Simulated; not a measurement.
## Bands by layer and vacuum level of trilayer ScCl

Aim: the bands that angle-resolved photoemission would see on trilayer ScCl, and the vacuum level.

Main program and level: unnamed code; DFT, PBEsol, plane-wave PAW, default files, scalar-relativistic.

This is a report of a sequence of runs, with most program output left out.

### Step 1. The starting structure

Symmetry: R-3m, No. 166, trigonal system. Conventional cell: a = 3.473 Å, b = 3.473 Å, c = 26.710 Å, α = 90.00°, β = 90.00°, γ = 120.00°. Nearest to Sc lie 3 Cl at 2.59 Å. Nearest to Cl lie 3 Sc at 2.59 Å. Farther neighbours and most contacts between anions are not listed.

Structure file:

```cif
data_structure
_symmetry_space_group_name_H-M 'P 1'
_symmetry_Int_Tables_number 1
_cell_length_a 9.1263
_cell_length_b 9.1263
_cell_length_c 9.1263
_cell_angle_alpha 21.938
_cell_angle_beta 21.938
_cell_angle_gamma 21.938
_cell_volume 93.00
loop_
_atom_site_label
_atom_site_type_symbol
_atom_site_fract_x
_atom_site_fract_y
_atom_site_fract_z
_atom_site_occupancy
Sc1 Sc 0.78630 0.78630 0.78630 1
Sc2 Sc 0.21370 0.21370 0.21370 1
Cl3 Cl 0.60860 0.60860 0.60860 1
Cl4 Cl 0.39140 0.39140 0.39140 1
```

### Step 2. The crystal that the slab is cut from

The crystal itself, as given and without relaxation, is the reference for what the surface changes.

input.yaml reads:

```yaml
crystal:
  lattice:
    - [1.7365, 1.0025687424, 8.9033333333]
    - [-1.7365, 1.0025687424, 8.9033333333]
    - [0.0, -2.0051374849, 8.9033333333]
  atoms:
    - { symbol: Sc, position: [0.7863, 0.7863, 0.7863] }
    - { symbol: Sc, position: [0.2137, 0.2137, 0.2137] }
    - { symbol: Cl, position: [0.6086, 0.6086, 0.6086] }
    - { symbol: Cl, position: [0.3914, 0.3914, 0.3914] }
kpoints:
  mp_grid: { grid: [8, 8, 8] }
scf:
  occupations: { method: fermi_dirac, width: 0.02 }
  n_extra_bands: 4
hamiltonian:
  xc: pbesol
  pseudopotentials: { kind: paw }
output:
  forces: true
  stress: true
```

Started as:

```bash
$ dft run input.yaml --threads 4 --pin off --max-ram 12288MiB --backend cpu --events-out ev --progress --plain --runs-dir out
```

Run time: 1.5 s. Hardware: 4 threads of Intel Xeon Platinum 8375C at 2.90GHz (Ice Lake), shared host; peak memory 0.67 GiB.

This step gave:

```
free energy             : -6350.0584 eV
energy at zero smearing : -6350.0490 eV
smearing term TS        : 0.01879 eV
Fermi energy            : 7.351 eV
symmetry operations     : 12
pressure                : -1.630 GPa
```

The largest force, 0.42 eV/Å, shows that the atoms would still move at this level, mesh and basis. At -1.6 GPa the cell is away from the equilibrium volume of this level: left free, it would shrink.

### Step 3. Relaxing the atoms

System of this step: ScCl. The cell holds 12 atoms: 6 Cl and 6 Sc. Its edges and angles: a = 3.473 Å, b = 3.473 Å, c = 38.608 Å, α = 90.0°, β = 90.0°, γ = 120.0°. It derives from ScCl. How the cell was made: sheets cut from a layered crystal; 3 sheets. Regions: L1, 1 atom (1 Cl); L2, 1 atom (1 Sc); L3, 1 atom (1 Sc); mid, 2 atoms (2 Sc); rest, 7 atoms (5 Cl and 2 Sc). Vacuum lies along c.

The cut or typed positions aren't at rest, and spectra shift with geometry, so the relaxation comes first. A dispersion term is on, which sets the spacing of the sheets.

input.yaml reads:

```yaml
crystal:
  lattice:
    - [3.473, 0.0, 0.0]
    - [-1.7365, 3.007706227, 0.0]
    - [0.0, 0.0, 38.6080786666]
  atoms:
    - { symbol: Cl, position: [0.666666667, 0.333333333, 0.805740139] }
    - { symbol: Sc, position: [0.333333333, 0.666666667, 0.763146834] }
    - { symbol: Sc, position: [0.0, 0.0, 0.698069245] }
    - { symbol: Cl, position: [0.666666667, 0.333333333, 0.65547594] }
    - { symbol: Cl, position: [0.0, 0.0, 0.575132099] }
    - { symbol: Sc, position: [0.666666667, 0.333333333, 0.532538794] }
    - { symbol: Sc, position: [0.333333333, 0.666666667, 0.467461206] }
    - { symbol: Cl, position: [0.0, 0.0, 0.424867901] }
    - { symbol: Cl, position: [0.333333333, 0.666666667, 0.34452406] }
    - { symbol: Sc, position: [0.0, 0.0, 0.301930755] }
    - { symbol: Sc, position: [0.666666667, 0.333333333, 0.236853166] }
    - { symbol: Cl, position: [0.333333333, 0.666666667, 0.194259861] }
kpoints:
  mp_grid: { grid: [6, 6, 1] }
scf:
  occupations: { method: fermi_dirac, width: 0.02 }
  n_extra_bands: 11
hamiltonian:
  xc: pbesol
  pseudopotentials: { kind: paw }
  dispersion: d3bj
output:
  forces: true
  write_potential: true
  volumetric_format: []
relax:
  f_tol: 0.03
  max_steps: 45
  cell: { fix: [c, alpha, beta] }
```

The job ended after 20 s (4 threads; peak memory 1.3 GiB; 75 s of CPU time).

Relaxation path:

```tsv
step	energy less that of the first step (eV)	largest force component (eV/Å)	pressure (GPa)	volume (Å³)
1	0.0000	0.4516	-2.36	403.29
2	-0.1186	0.4106	1.08	373.60
3	-0.1771	0.3002	-0.08	379.47
4	-0.2182	0.0340	0.03	385.07
5	-0.2193	0.0404	0.01	388.07
6	-0.2203	0.0046	-0.01	387.22
7*	-0.2198	0.0045	-0.01	387.22
```

Relaxation steps marked * repeat the geometry before them on a plane-wave basis chosen anew for their cell, so energy and pressure can jump there.

Forces are held to the 12 operations that the run works with; a distortion that breaks them can't arise in this run.

```tsv
cell as run	before	after	change
a (Å)	3.473	3.403	-2.0 %
b (Å)	3.473	3.403	-2.0 %
```

The atoms that moved most (Å, along periodic axes as changes of fractional coordinates times the final cell, across vacuum about the mean position):

```tsv
atom	dx	dy	dz	length
Cl1	0.000	0.000	-0.387	0.387
Cl12	0.000	0.000	0.387	0.387
Sc11	0.000	0.000	0.350	0.350
Sc2	0.000	0.000	-0.350	0.350
Sc10	0.000	0.000	0.346	0.346
Sc3	0.000	0.000	-0.346	0.346
Cl4	0.000	0.000	-0.296	0.296
Cl9	0.000	0.000	0.296	0.296
```

Final coordinates:

```cif
data_structure
_symmetry_space_group_name_H-M 'P 1'
_symmetry_Int_Tables_number 1
_cell_length_a 3.4031
_cell_length_b 3.4031
_cell_length_c 38.6081
_cell_angle_alpha 90.000
_cell_angle_beta 90.000
_cell_angle_gamma 120.000
_cell_volume 387.22
loop_
_atom_site_label
_atom_site_type_symbol
_atom_site_fract_x
_atom_site_fract_y
_atom_site_fract_z
_atom_site_occupancy
Cl1 Cl 0.66667 0.33333 0.79572 1
Sc2 Sc 0.33333 0.66667 0.75408 1
Sc3 Sc 0.00000 0.00000 0.68911 1
Cl4 Cl 0.66667 0.33333 0.64781 1
Cl5 Cl 0.00000 0.00000 0.57380 1
Sc6 Sc 0.66667 0.33333 0.53246 1
Sc7 Sc 0.33333 0.66667 0.46754 1
Cl8 Cl 0.00000 0.00000 0.42620 1
Cl9 Cl 0.33333 0.66667 0.35219 1
Sc10 Sc 0.00000 0.00000 0.31089 1
Sc11 Sc 0.66667 0.33333 0.24592 1
Cl12 Cl 0.33333 0.66667 0.20428 1
```

This step gave:

- free energy: -19053.2986 eV
- energy at zero smearing: -19053.2721 eV
- smearing term TS: 0.05293 eV
- Fermi energy: 4.029 eV
- pressure: -0.01207 GPa
- work function, upper face: 4.537 eV
- work function, lower face: 4.537 eV

The relaxation ends with a largest force component of 0.0045 eV/Å.

### Step 4. Layer-resolved bands, DOS and potential

This is the main run. States are solved along the surface zone's path and weighed by where they lie along the normal, since photoemission sees the top layers.

input.yaml reads:

```yaml
crystal:
  lattice:
    - [3.4030840191, 0.0, 0.0]
    - [-1.7015420095, 2.9471572117, 0.0]
    - [0.0, 0.0, 38.6080786666]
  atoms:
    - { symbol: Cl, position: [0.6666666667, 0.3333333333, 0.7957194661] }
    - { symbol: Sc, position: [0.3333333333, 0.6666666667, 0.7540775898] }
    - { symbol: Sc, position: [0.0, 0.0, 0.6891095824] }
    - { symbol: Cl, position: [0.6666666667, 0.3333333333, 0.6478108021] }
    - { symbol: Cl, position: [0.0, 0.0, 0.5737993187] }
    - { symbol: Sc, position: [0.6666666667, 0.3333333333, 0.5324564477] }
    - { symbol: Sc, position: [0.3333333333, 0.6666666667, 0.4675435523] }
    - { symbol: Cl, position: [0.0, 0.0, 0.4262006813] }
    - { symbol: Cl, position: [0.3333333333, 0.6666666667, 0.3521891979] }
    - { symbol: Sc, position: [0.0, 0.0, 0.3108904176] }
    - { symbol: Sc, position: [0.6666666667, 0.3333333333, 0.2459224102] }
    - { symbol: Cl, position: [0.3333333333, 0.6666666667, 0.2042805339] }
kpoints:
  mp_grid: { grid: [12, 12, 1] }
scf:
  occupations: { method: fermi_dirac, width: 0.02 }
  n_extra_bands: 15
hamiltonian:
  xc: pbesol
  pseudopotentials: { kind: paw }
output:
  forces: true
  write_potential: true
  volumetric_format: []
  efg: { contact_densities: true }
  dos:
    projected: true
    de: 0.05
    e_range: [-30, 12]
    method: { smearing: { sigma: 0.12, scheme: gaussian } }
  eigenstates:
    kpoints:
      - [0.33333333, 0.33333333, 0.0]
      - [0.3125, 0.3125, 0.0]
      - [0.29166667, 0.29166667, 0.0]
      - [0.27083333, 0.27083333, 0.0]
      - [0.25, 0.25, 0.0]
      - [0.22916667, 0.22916667, 0.0]
      # [... 30 more points ...]
      - [0.375, 0.25, 0.0]
      - [0.35416667, 0.29166667, 0.0]
    e_range: [-8.0, 6.0]
    unfold:
      supercell_matrix: [[1, 0, 0], [0, 1, 0], [0, 0, 1]]
      layers:
        axis: 3
        edges: [0.100676, 0.278406, 0.425873, 0.574127, 0.721593, 0.899323]
```

Run time: 16 s. Hardware: 4 threads; peak memory 1.5 GiB; 62 s of CPU time.

Numbers from this step:

```
free energy                                    : -19050.1552 eV
energy at zero smearing                        : -19050.1308 eV
smearing term TS                               : 0.04878 eV
Fermi energy                                   : 4.036 eV
zero of energy                                 : Fermi level
share of occupied states in no projected shell : 0.0104 of the occupied states in the window
DOS at the Fermi level                         : 26.93 states/eV/cell
work function, upper face                      : 4.527 eV
work function, lower face                      : 4.527 eV
```

A(k,E), total over k along the path and E. Zero: Fermi level.

Ten even steps from '_' (0.2 eV⁻¹) to '@' (15.0 eV⁻¹), each cell a mean:
```
..::--==**##%%%%%%############**++==----::..........::--::..
__________....::--==**######**++==----::....____..::::..____
______________..::--..........::--::....::::::::::..________
______....::--::..................::--::....________________
++++++++++==------::::::::::::::--------======----====++++++
====--::......______________________....::--==++++++++======
____..::::..____________________________::::::::........____
________..::::::..______________....::::..__________________
______________..::::::::::::::::::....______________________
______________________........______________________________
____________________________________________________________
____________________________________________________________
__________________..::--====::....__________________________
____________..--++**%%@@@@@@@@##++++==--::::......__________
......::--++++====**==......--++==::--==++++++++++==::......
++++**####++====++--..______..::++++------====++++##%%****++
--==++++====****--::::::::::::::--++**==------::::--==++==--
@@**==--==++==::::::::::::::::::::::====::..________..::**%%
====++====::....::::............::::::--++==::::::--==++====
____________________..........__________..::======--::..____
____________________________________________________________
____________________________________________________________
```
Columns: k along the path (Å⁻¹) from 0 to 2.91; rows upwards: E (eV) from -7.7 to 2.01.

A(k,E), top over k along the path and E. Zero: Fermi level.

Ten even steps from '_' (0.02 eV⁻¹) to '@' (2.60 eV⁻¹), each cell a mean:
```
..::--==++##%%%%####****##******++==--::..............--::..
__________....::::==**######**++==----::....____..::::..____
______________..::--..........::--::....::::::::::..________
________..::--::....__......__....::--::....________________
++++++++++==----::::::::::::::::::::----====------====++++++
====--::......______________________....::::==++++++++======
____..::::..____________________________::::::........______
________..::::::..________________..::::..__________________
______________..::::::::::::::::::....______________________
______________________........______________________________
____________________________________________________________
____________________________________________________________
__________________..::==**++--::..__________________________
____________..==++**%%%%##%%@@##++++====::::......__________
........::==++----++--..__..::++--..::--==++++++++==::......
++**##@@%%==::--++::__________..====::::--==++++++##@@%%**++
++****====++@@%%==::....__......--##%%**==--::::::::::++**++
%%**==--==++--::--============++==----++::..________..::++%%
::--==--::..________..........________..==++==----==++++--::
__________________________________________..::----::..______
____________________________________________________________
____________________________________________________________
```
Columns: k along the path (Å⁻¹) from 0 to 2.91; rows upwards: E (eV) from -7.7 to 2.01.

A(k,E), middle over k along the path and E. Zero: Fermi level.

Ten even steps from '0' (0.04 eV⁻¹) to '9' (4.06 eV⁻¹), each cell a mean:
```
223578999888887765432111112332
000011123578888654432111123100
000000013321111332112333320000
111112332111111113331111100011
666665433332222333345544445666
554211110000000001112356666655
111331000000000000012332211111
000012321100000012232000000000
000000012222222222100000000000
000000000001111000000000000000
000000000000000000000000000000
000000000000000000000000000000
000000000012321100000000000000
000000123467777543321111000000
111123433431112432233444432111
334454334210001144222233344433
123322332111111123322222223421
642223310000000001221000000146
333332111110001111123211112333
000000000011111000001233332100
000000000000000000000000000000
000000000000000000000000000000
```
Columns: k along the path (Å⁻¹) from 0 to 2.91; rows upwards: E (eV) from -7.7 to 2.01.

Peaks of A(k,E) at the labelled points: for each region the eleven nearest the zero at most, each over 6 % of that point's highest, and the highest may be left out; weight and spread sum the levels within three half widths or 0.3 eV, so near peaks share levels. Peaks of the spectral function, the first 40 of 54 rows:

```tsv
point	weight on	E (eV)	A (1/eV)	weight near the peak	rms spread of levels (eV)
K	total	-5.8	18.45	12	0.163
K	total	-4.82	12.37	6	0.045
K	total	-0.36	8.654	9	0.16
K	total	-0.04	13.89	9	0.16
K	top	-5.84	2.632	1.999	0.147
K	top	-5.56	2.667	1.999	0.147
K	top	-4.88	2.252	1.001	0.019
K	top	-0.36	1.438	1.5	0.161
K	top	-0.04	2.313	1.5	0.161
K	middle	-5.78	3.796	2.272	0.144
K	middle	-4.8	2.345	1.071	0.018
K	middle	-0.36	2.832	2.958	0.16
K	middle	-0.04	4.571	2.958	0.16
Γ	total	-6.5	4.123	2	0.055
Γ	total	-5.86	4.873	2	0.011
Γ	total	-5.36	3.64	2	0.1
Γ	total	-3.8	22.17	12	0.063
Γ	total	-1.92	4.028	3	0.157
Γ	total	0.1	4.722	3	0.116
Γ	total	1.54	18.73	9	0.044
Γ	top	-5.86	1.951	0.909	0.011
Γ	top	-3.76	4.231	2	0.016
Γ	top	-1.92	0.788	0.509	0.137
Γ	top	0.1	0.878	0.505	0.1
Γ	top	1.54	3.108	1.48	0.041
Γ	middle	-6.52	1.014	0.514	0.054
Γ	middle	-5.22	0.931	0.55	0.1
Γ	middle	-3.84	4.55	2.451	0.059
Γ	middle	-2.06	1.075	0.876	0.191
Γ	middle	-1.7	1.149	0.876	0.191
Γ	middle	0	1.15	0.884	0.14
Γ	middle	0.24	1.372	0.884	0.14
Γ	middle	1.54	5.82	2.835	0.048
M	total	-6.48	9.921	6	0.101
M	total	-4.96	8.01	8	0.254
M	total	-4.78	8.165	8	0.254
M	total	-4.32	10.5	7	0.171
M	total	-0.54	7.795	9	0.195
M	total	-0.18	12.18	9	0.195
M	total	0.98	6.556	3	0.03
```

The DOS has structure finer than the step of the table below, so its rows give means over 2 eV, whole bins alone (the curve runs from -30.0 to 1.73 eV). Peaks (eV: height): total -28.0: 107, -16.5: 24.9, -4.8: 22.0, -0.1: 27.5; Cl 3p -6.2: 13.4, -4.8: 19.0; Sc 3d -0.1: 23.1, 1.6: 12.1; Sc 4s -16.8: 0.970, -5.3: 1.03, -1.5: 2.01, -0.1: 1.26; Sc 4p* -4.8: 0.290, -0.1: 1.95.

* holds the states left over by the projection beside any projected weight of its own. DOS against E, zero at the Fermi level; means over each step; values in states/eV/cell:

```tsv
E (eV)	total	Cl 3p	Sc 3d	Sc 4s	Sc 4p*	Cl 3s	Sc 3p
-28	18.0	0.0723	0.0384	0.0429	0	0.0342	17.8
-26	0	0	0	0	0	0	0
-24	0	0	0	0	0	0	0
-22	0	0	0	0	0	0	0
-20	0	0	0	0	0	0	0
-18	0.285	9.6e-4	0.00374	0.0380	0.00268	0.239	0
-16	5.72	0.0248	0.229	0.255	0.0484	5.15	0
-14	0	0	0	0	0	0	0
-12	0	0	0	0	0	0	0
-10	0	0	0	0	0	0	0
-8	0	2.3e-5	0	0	0	0	0
-6	9.36	7.97	0.703	0.500	0.103	0.0886	0
-4	8.64	7.57	0.812	0.114	0.0902	0.0552	0
-2	1.51	0.294	0.366	0.719	0.109	0.0251	0
0	7.30	0.347	5.90	0.544	0.482	0.0224	0
```

Sums over each group's atoms; a table of it gives point samples, which can step over narrow peaks. The DOS of the group by E, zero at the Fermi level; 7 of 16 lines; values in states/eV:

```tsv
E (eV)	other layers: Cl 3p	layer 1: Cl 3p	middle: Sc 3d	other layers: Sc 3d	layer 3: Sc 3d	layer 2: Sc 3d	middle: Sc 4s
-28	0.263	0.0503	0.0552	0.0547	0.0275	0.0272	0.0587
-26	0	0	0	0	0	0	0
-24	0	0	0	0	0	0	0
-22	0	0	0	0	0	0	0
-20	0	0	0	0	0	0	0
-18	0	0	0	0	0	0	0
-16	8.0e-4	3.2e-4	0.00388	0.00823	0.00171	0.00652	5.5e-4
-14	0	0	0	0	0	0	0
-12	0	0	0	0	0	0	0
-10	0	0	0	0	0	0	0
-8	0	0	0	0	0	0	0
-6	8.10	1.78	0.277	0.308	0.136	0.172	0.141
-4	6.62	1.47	0.305	0.318	0.150	0.168	0.00988
-2	0.104	0.0242	0.00667	0.00596	0.00296	0.00299	0.0912
0	0.753	0.150	5.66	5.74	2.86	2.88	0.293
```

Simulated valence spectra by photon energy, shown to 13 eV, since a deeper line would dwarf them at some energies; the 100 % can be that line's tail at the edge; this run's widths, added to any smearing of the DOS itself: Gaussian 0.6 eV, Lorentzian 0.05 eV. Table of intensity by binding energy, zero at the Fermi level; values in % of the maximum within 13 eV:

```tsv
binding energy (eV)	21.2 eV	60 eV	600 eV	1486.7 eV	5414.7 eV
-1.0	0.382	0.718	0.191	0.154	0.185
-0.5	4.99	10.3	1.91	1.22	1.18
0.0	42.5	87.9	16.0	10.0	9.71
0.5	32.5	66.0	13.4	9.69	12.7
1.0	15.8	29.3	9.41	9.78	19.1
1.5	9.22	13.6	8.65	10.9	22.9
2.0	2.56	3.05	3.12	4.16	8.84
2.5	0.575	0.580	0.598	0.684	1.09
3.0	0.888	0.715	0.851	0.844	0.863
3.5	9.55	7.03	9.11	8.74	7.79
4.0	50.9	35.0	49.2	47.8	42.8
4.5	86.4	55.0	85.9	85.7	81.3
5.0	98.0	67.6	98.0	97.9	99.0
5.5	64.9	44.8	65.6	66.1	69.3
6.0	60.5	39.6	60.7	60.6	59.7
6.5	38.0	21.3	38.9	39.7	38.8
7.0	4.49	2.28	4.69	4.88	4.87
7.5	0.537	0.341	0.566	0.587	0.625
8.0	0.279	0.193	0.304	0.321	0.366
8.5	0.185	0.134	0.211	0.229	0.281
9.0	0.134	0.102	0.163	0.182	0.241
9.5	0.102	0.0817	0.135	0.156	0.224
10.0	0.0809	0.0687	0.117	0.142	0.220
10.5	0.0659	0.0600	0.107	0.135	0.227
11.0	0.0548	0.0543	0.102	0.135	0.243
11.5	-	0.0510	0.101	0.141	0.271
12.0	-	0.0499	0.105	0.152	0.313
12.5	-	0.0509	0.113	0.172	0.374
```

Maxima picked by a test of local sharpness, so broad peaks and shoulders can be missing; peaks within 0.45 eV of a curve's cut are left out. Valence peaks, by row:

```tsv
photon energy (eV)	binding energy (eV)	height (% of the maximum within 13 eV)	main shell	its share (%)
21.2	6.1	61.94	Cl 3p	90.94
21.2	4.9	100	Cl 3p	90.26
21.2	0.15	48.43	Sc 3d	94.84
60	28	98.23	Sc 3p	97.67
60	16.5	50.83	Cl 3s	83.43
60	6	39.73	Cl 3p	69.21
60	4.95	68.05	Cl 3p	68.2
60	0.15	100	Sc 3d	98.32
600	28	918.7	Sc 3p	99.73
600	16.5	130.2	Cl 3s	98.1
600	6.1	62.29	Cl 3p	95
600	4.9	100	Cl 3p	93.87
600	0.15	18.37	Sc 3d	78.59
1487	28	1125	Sc 3p	99.7
1487	16.5	255.4	Cl 3s	98.91
1487	6.1	62.44	Cl 3p	94.32
1487	4.9	100	Cl 3p	92.46
1487	1.4	11.22	Sc 4s	45.85
1487	0.2	11.75	Sc 3d	54.81
5415	28	1281	Sc 3p	99.44
5415	16.5	710.3	Cl 3s	99.1
5415	6.1	60.96	Cl 3p	85.96
5415	4.9	100	Cl 3p	81.82
5415	1.4	23.54	Sc 4s	71.93
```

(Continued in part 2 of 2.)

[Logs are printed without paths, hosts, clocks, repeated set-up lines and the standing remarks that a program may print on its own settings, such as how far it seeks lower states.]

[Hosts, paths, dates, database ids (printed as entryN), source tags and the programs' standing remarks are cut or masked in the printed files.]

[Maps of the electrostatic potential energy from the program leave out the sawtooth potential of an applied field or a dipole correction, so their vacuum need not be flat; work functions include it.]
